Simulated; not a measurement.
# BP (F-43m): V_B-H2, q = −1, part 2 of 2

How does the lattice of BP (F-43m) respond to V_B-H2 at charge −1, and which states lie at the filling edge? The model is a cell of 54 host atoms with 1 B taken out and 2 H put in.

Plane-wave PAW DFT, r2SCAN; relaxation and single points of a defect supercell at fixed charge in a uniform background.

So far. Step 2 (Geometry, r2SCAN): Among the atoms that came to bonding distance: P40–H54 1.52 Å (from 2.16).

## 3. Single point on the relaxed structure

Level of this step: plane-wave PAW DFT, r2SCAN; single point of a charged defect supercell on the structure relaxed with r2SCAN; PAW set soft_1.

This run also reports how far each state near the gap is spread.

qm1.point/input.yaml reads:

```yaml
crystal:
  checkpoint: "../qm1.relax.run"
  host: checkpoint
total_charge: -1
basis:
  ecutwfc: 500
  xc_grid: 2
hamiltonian:
  xc: r2scan
  pseudopotentials: { kind: paw, paw: { folder: soft_1 } }
kpoints:
  mp_grid: { grid: [2, 2, 2], shift: [0.5, 0.5, 0.5] }
scf:
  occupations: { method: fixed }
  max_iter: 60
output:
  forces: true
  eigenvalues: true
  charged_corrections:
    epsilon: 9.31
    static_epsilon: 9.42
    defect_position: [0.666667, 0.333333, 0.666667]
  eigenstates: { localisation: true }
  populations: true
  band_densities: [{ bands: [v1, v1] }, { bands: [c1, c1] }]
  write_density: true
  write_potential: true
  volumetric_format: npy
checkpoint:
  read: "../qm1.relax.run"
  write: "../qm1.point.run"
  compress: false
  write_wavefunctions: false
  write_every: 100000
```

Started as:

```bash
dft run input.yaml --threads 4 --pin off --max-ram 7536MiB --backend cpu --events-out ev --progress --plain --runs-dir out
```

Numbers of over 12 decimals in the logs are rounded to 6 here.

Log:

```text
[...]
crystal.checkpoint: the structure is that of <dir>, a `relax` run, at its step 13: its result, under r2scan at a charge of -1 e; 55 atoms read, 0 with a starting moment; crystal.structure_sha256 for this input is
[...]
Crystal: 55 atoms, lattice volume = 630.129 Å³
Basis set: ecut = 500 eV, 16049 PW (Γ), exchange–correlation on 144×144×144 points (8 copies of the dense FFT grid, shifted against one another)
Bands: 163, of which v1, the nominal top of the filled ones, is band 108 counted from 1 (107 counted from 0)
Symmetry: 1 space group operations
[...]
k-points: 4 of 8 (time reversal used)
[...]
SCF iter   1: F=—  HF=-24612.885744 eV  |F-HF|=—  |Δ(HF+E_count)|=         —  Δρ=7.91e-7  dr2=3.71e-9  dr2_τ=8.63e-11  ethr=5.46e-12  ⟨swp⟩=3.0  Hψ=1533  notcnv=0
[...]
SCF iter   2: F=-24612.885744 eV  HF=-24612.885744 eV  |F-HF|=8.69e-10  |Δ(HF+E_count)|=   1.28e-9  Δρ=4.92e-7  dr2=1.43e-9  dr2_τ=3.12e-11  ethr=1.72e-12  ⟨swp⟩=8.0  Hψ=2914  notcnv=0
SCF 1 converged in 2 iterations: F = -24612.885744 eV  dr2 = 1.43e-9
[...]
SCF converged after 2 iterations
Free energy (F): -24612.885744 eV
[...]
Internal energy: -24612.885744 eV  (E = F + TS)
E sigma→0 (E₀):  -24612.885744 eV
Fermi energy:    9.588858 eV
[...]
--- Forces (eV/Å), atoms counted from 1 ---
  atom   1  B     -0.00017366    -0.00004511     0.00021924
  atom   2  P      0.00072396    -0.00032562     0.00089285
  [... 8 atoms left out ...]
  atom  11  B     -0.00103584     0.00045851     0.00060916
  [... 10 atoms left out ...]
  atom  22  P     -0.00147915    -0.00173122     0.00111786
  [... 1 atom left out ...]
  atom  24  P      0.00001829    -0.00329250     0.00518551
  [... 3 atoms left out ...]
  atom  28  P      0.00052091     0.00164340    -0.00393729
  [... 6 atoms left out ...]
  atom  35  B     -0.00148020     0.00037056     0.00150701
  [... 1 atom left out ...]
  atom  37  B      0.00089509    -0.00087686     0.00058133
  [... 2 atoms left out ...]
  atom  40  P     -0.00167836    -0.00416932    -0.00498554
  [... 11 atoms left out ...]
  atom  52  B     -0.00070129     0.00204464    -0.00003180
  [... 1 atom left out ...]
  atom  54  H     -0.00034650     0.00586547     0.00544534
  atom  55  H      0.00335135    -0.00025606    -0.00344772
  max |Σ_I F_I| component: 6.38e-3 eV/Å
--- Charged-cell corrections in eV (Makov–Payne, q = -1.000 e, ε = 9.310 of the electrons, 9.420 with the ions) ---
[...]
E_corr1          = +0.260537  (monopole, q²α_M/2εL)
  F Makov-Payne    = n/a  (the rows are of the electrons' constant alone; dft place-levels tells what screens the charge)
[...]
--- Band table (eV) ---
[...]
[... further k-points left out ...]
--- Löwdin populations: 55 sites ---
  site symbol       q [e]
     0      B      3.6450
     1      P      4.3011
  [... 8 atoms left out ...]
    10      B      3.6491
  [... 10 atoms left out ...]
    21      P      4.6427
  [... 1 atom left out ...]
    23      P      4.4127
  [... 3 atoms left out ...]
    27      P      4.7052
  [... 6 atoms left out ...]
    34      B      3.6413
  [... 1 atom left out ...]
    36      B      3.6559
  [... 2 atoms left out ...]
    39      P      4.4712
  [... 11 atoms left out ...]
    51      B      3.6478
  [... 1 atom left out ...]
    53      H      0.9852
    54      H      0.9772
  spilling = 0.008466 (of n_electrons = 216.000000)
--- Band densities, each state counted as filled ---
  window                                       electrons  max residual (eV)  cut levels
  bands: [v1, v1]                               2.000000             2.5e-9           0
  bands: [c1, c1]                               2.000000             1.5e-5           0
```

Run time: 28 s. Hardware: 4 threads of Arm Neoverse V1, shared host; peak memory 2.6 GiB; 1.8 min of CPU time.

From eigenstates.tsv, first k-point; energies on the run's zero. The participation number counts the atoms that a state is spread over, of 55; bands count from 0.

```csv
spin,band,energy (eV),occupation,participation,largest share on,share
both,102,7.818,2.00,47.3,P22,0.04
both,103,7.959,2.00,53.4,P40,0.02
both,104,8.457,2.00,41.1,P28,0.07
both,105,8.710,2.00,37.8,P22,0.09
both,106,9.106,2.00,21.5,P22,0.15
both,107,9.589,2.00,11.2,P28,0.26
both,108,10.857,0.00,53.6,P40,0.03
both,109,10.948,0.00,51.9,P49,0.03
both,110,10.999,0.00,52.3,P18,0.03
both,111,11.211,0.00,53.1,P6,0.03
both,112,11.285,0.00,47.8,P36,0.03
```

Under r2SCAN at the first k-point of a 2×2×2 shifted mesh, the highest filled state is spread over 11 of 55 atoms, and the lowest empty one, 1.27 eV above it, is spread over 54 of 55 atoms.

Valence electrons by atom (Löwdin), nearest atoms first, with the excess over far atoms of the same element, which can also hold differences between inequivalent host sites (the log counts sites from 0):

| atom | distance from the centre (Å) | electrons | excess |
| --- | --- | --- | --- |
| H55 | 0.81 | 0.977 | - |
| H54 | 0.85 | 0.985 | - |
| P28 | 1.96 | 4.705 | 0.395 |
| P22 | 1.98 | 4.643 | 0.333 |
| P40 | 2.02 | 4.471 | 0.161 |
| P24 | 2.07 | 4.413 | 0.103 |
| B11 | 3.17 | 3.649 | 0.005 |
| B37 | 3.19 | 3.656 | 0.012 |

Smooth density of the highest filled band in the ac plane at fractional y = 0.333, through the centre, with atoms of B and H within 0.45 Å of it.

Values in Å⁻³, 13 rows by 16 columns, each cell a mean:
```
0.001 0.001 0.001 0.001 0.002 0.003 0.004 0.004 0.004 0.006 0.006 0.003 0.002 0.001 0.001 0.002
0.000 0.000 0.001 0.002 0.002 0.001 0.001 0.005 0.020 0.027 0.010 0.002 0.001 0.001 0.001 0.001
0.000 0.000 0.000 0.001 0.002 0.001 0.000 0.003 0.012 0.028 0.017 0.003 0.001 0.000 0.001 0.001
0.004 0.003 0.003 0.004 0.004 0.003 0.002 0.006 0.012 0.009 0.004 0.004 0.006 0.003 0.003 0.003
0.007 0.009 0.010 0.013 0.014 0.007 0.009 0.007 0.038 0.046 0.014 0.005 0.020 0.021 0.006 0.011
0.006 0.003 0.007 0.011 0.011 0.004 0.006 0.007 0.018 0.064 0.043 0.007 0.015 0.037 0.014 0.006
0.004 0.002 0.001 0.003 0.004 0.002 0.001 0.005 0.006 0.011 0.019 0.007 0.002 0.009 0.008 0.003
0.002 0.001 0.000 0.001 0.002 0.001 0.000 0.001 0.002 0.004 0.005 0.002 0.000 0.000 0.002 0.004
0.003 0.003 0.003 0.002 0.001 0.001 0.001 0.001 0.004 0.006 0.007 0.004 0.002 0.001 0.001 0.003
0.002 0.006 0.007 0.005 0.003 0.001 0.001 0.002 0.006 0.014 0.012 0.004 0.002 0.002 0.001 0.001
0.000 0.001 0.003 0.006 0.005 0.001 0.000 0.001 0.003 0.007 0.007 0.003 0.001 0.001 0.001 0.001
0.000 0.000 0.001 0.004 0.007 0.003 0.000 0.000 0.002 0.006 0.006 0.002 0.000 0.000 0.001 0.001
0.001 0.001 0.000 0.001 0.004 0.003 0.003 0.002 0.002 0.005 0.006 0.004 0.001 0.000 0.001 0.002
```
Columns run along a (9.6 Å), rows up along c (9.6 Å). Atoms in or near the plane, at fractional coordinates: B at (0.00, 0.00), B at (0.00, 0.33), B at (0.00, 0.67), B at (0.33, 0.00), B at (0.33, 0.33), B at (0.33, 0.67), B at (0.66, 0.01), B at (0.66, 0.34), H at (0.61, 0.75).

Smooth density of the lowest empty band in the ac plane at fractional y = 0.333, through the centre, with atoms of B and H within 0.45 Å of it.

Values in units of 1e-3 Å⁻³, 13 rows by 16 columns, each cell a mean:
```
3.5 4.0 2.7 3.3 2.8 3.5 5.2 3.0 2.1 1.8 2.9 4.6 3.5 3.1 2.5 2.4
1.2 1.6 2.4 5.1 2.7 1.2 2.5 2.6 2.0 1.2 1.0 1.8 2.2 5.1 6.4 1.5
1.9 1.3 1.3 2.6 3.5 2.1 1.4 1.2 0.8 4.2 3.7 1.2 1.4 2.5 4.6 3.7
6.8 3.0 1.0 1.9 5.5 6.7 4.2 1.5 0.7 3.5 7.7 3.0 1.3 1.2 3.0 6.0
4.1 4.0 1.6 1.8 3.8 3.6 4.7 2.2 1.3 1.3 3.0 3.7 1.8 1.6 1.4 3.3
2.0 2.0 3.1 5.0 2.3 1.6 2.3 2.3 2.6 2.2 1.5 2.5 2.0 3.1 3.4 1.3
1.0 1.1 2.0 4.1 3.0 1.2 1.4 1.9 2.5 2.6 1.6 0.9 0.9 2.1 5.0 2.6
4.4 1.6 1.0 2.1 5.2 6.5 3.7 1.7 1.5 3.4 5.5 3.9 1.5 1.4 4.1 6.9
5.2 4.2 1.5 1.7 3.8 4.8 6.3 2.6 1.1 2.4 3.9 6.4 3.2 1.3 2.1 4.1
2.5 2.8 2.1 3.3 2.2 2.1 3.0 2.8 3.2 2.0 2.5 4.0 2.7 2.5 2.6 1.6
0.8 0.9 1.2 3.9 3.0 0.7 1.3 2.3 4.2 3.8 1.1 1.1 1.6 2.8 4.3 1.6
3.0 1.4 0.9 2.3 4.8 3.3 1.6 1.5 1.6 3.2 4.7 3.0 1.6 1.6 2.9 4.1
6.7 4.1 1.5 1.9 4.6 4.8 3.9 1.7 1.1 2.3 4.7 7.4 3.2 1.4 2.4 4.7
```
Columns run along a (9.6 Å), rows up along c (9.6 Å). Atoms in or near the plane, at fractional coordinates: B at (0.00, 0.00), B at (0.00, 0.33), B at (0.00, 0.67), B at (0.33, 0.00), B at (0.33, 0.33), B at (0.33, 0.67), B at (0.66, 0.01), B at (0.66, 0.34), H at (0.61, 0.75).

Electrostatic potential energy in the ac plane at fractional y = 0.333, through the centre, with atoms of B and H within 0.45 Å of it. With pseudopotentials it is smooth inside the atoms' cores, unlike the true potential.

Ten even steps from '0' (-32 eV) to '9' (12 eV), each cell a mean:
```
016877772016766772016877772
547753467557752367657853467
888862147899863248999862147
999986447999987557999986447
999998778999999757999998778
899999877899999844899999877
379999841379999986899999731
038999840028999999999999830
016876762016877899999987862
557753467547863479988874577
889862147889863258999974247
999986447999986457999987447
999998778999999878999999878
899999877899999877899999877
379999831379999831379999841
027999830028999830027999840
016876762016876772016877772
547753467557853367557853467
888862147889863147889863147
999986447999986447999986447
999998778999998878999998778
899999877899999876899999877
379999731379999831379999841
027999830028888830027999830
```
Columns run along a (9.6 Å; values clipped at the 3rd and 97th percentile), rows up along c (9.6 Å). Atoms in or near the plane, at fractional coordinates: B at (0.00, 0.00), B at (0.00, 0.33), B at (0.00, 0.67), B at (0.33, 0.00), B at (0.33, 0.33), B at (0.33, 0.67), B at (0.66, 0.01), B at (0.66, 0.34), H at (0.61, 0.75).

From the caveats of place-levels on the r2SCAN run of this state at a 2×2×2 shifted mesh, each cut to its opening words:

- charge −1: it parts from the run at its places by a charge that spreads by about 1.9 Å along one vector (1.4 Å or more is wide), by its potential at epsilon 9.31, taken [...]
- charge −1: its alignment with the host at atomic sites is doubtful: the mean over the far sites moves by +0.1287 eV from their farther parts to their nearer, more than [...]

## 4. What came out

```
charge                                                                 : −1
total moment                                                           : none, the run has no spin polarisation
energy gained in the first finished relaxation of this state as set up : 3.00 eV, from the start as set up
largest displacement from the places given at the start                : 0.78 Å
atoms nearest to the centre                                            : H 0.81, H 0.85, P 1.96, P 1.98, P 2.02, P 2.07 Å
highest filled state at the first k-point                              : spread over 11 of 55 atoms
lowest empty state at the first k-point                                : 1.27 eV above it, spread over 54 of 55 atoms
```

At charge −1 the cell relaxes by 3.00 eV from its start (a figure that depends in part on that start) in its first finished relaxation; after the last one (r2SCAN) atoms stand up to 0.78 Å from the places given at the start; at the first k-point the highest filled state is spread over 11 of 55 atoms and the lowest empty one lies 1.27 eV above it. place-levels (r2SCAN) holds charge −1 at 0 μB (lowest) and 2 μB (1.25 eV over the lowest), and puts (0/−1) at 0.63 eV above the valence top, with a gap of 1.41 eV. The energy fell by 2.995 eV from the randomly displaced start; against the sites as typed, H54 ends farthest off, by 0.78 Å, once the mean shift is taken out. Against a neutral run at the same places, place-levels reads the difference in charge as wide (1.86 Å where it is widest against the cell, wide from 1.36 Å); the carrier so read can be that of either run. Keep in mind: r2SCAN makes the gap too small and tends to spread out bound carriers.

[Logs are printed without paths, hosts, clocks, repeated set-up lines and the standing remarks that a program may print on its own settings, such as how far it seeks lower states.]

[Hosts, paths, dates, database ids (printed as entryN), source tags and the programs' standing remarks are cut or masked in the printed files.]

[A defect's name tells the site on which it was built; relaxed atoms can leave that site.]

[For some hosts the program warned that the k-mesh of the response run may be too coarse for force constants and the static dielectric constant; such warnings are not shown here.]
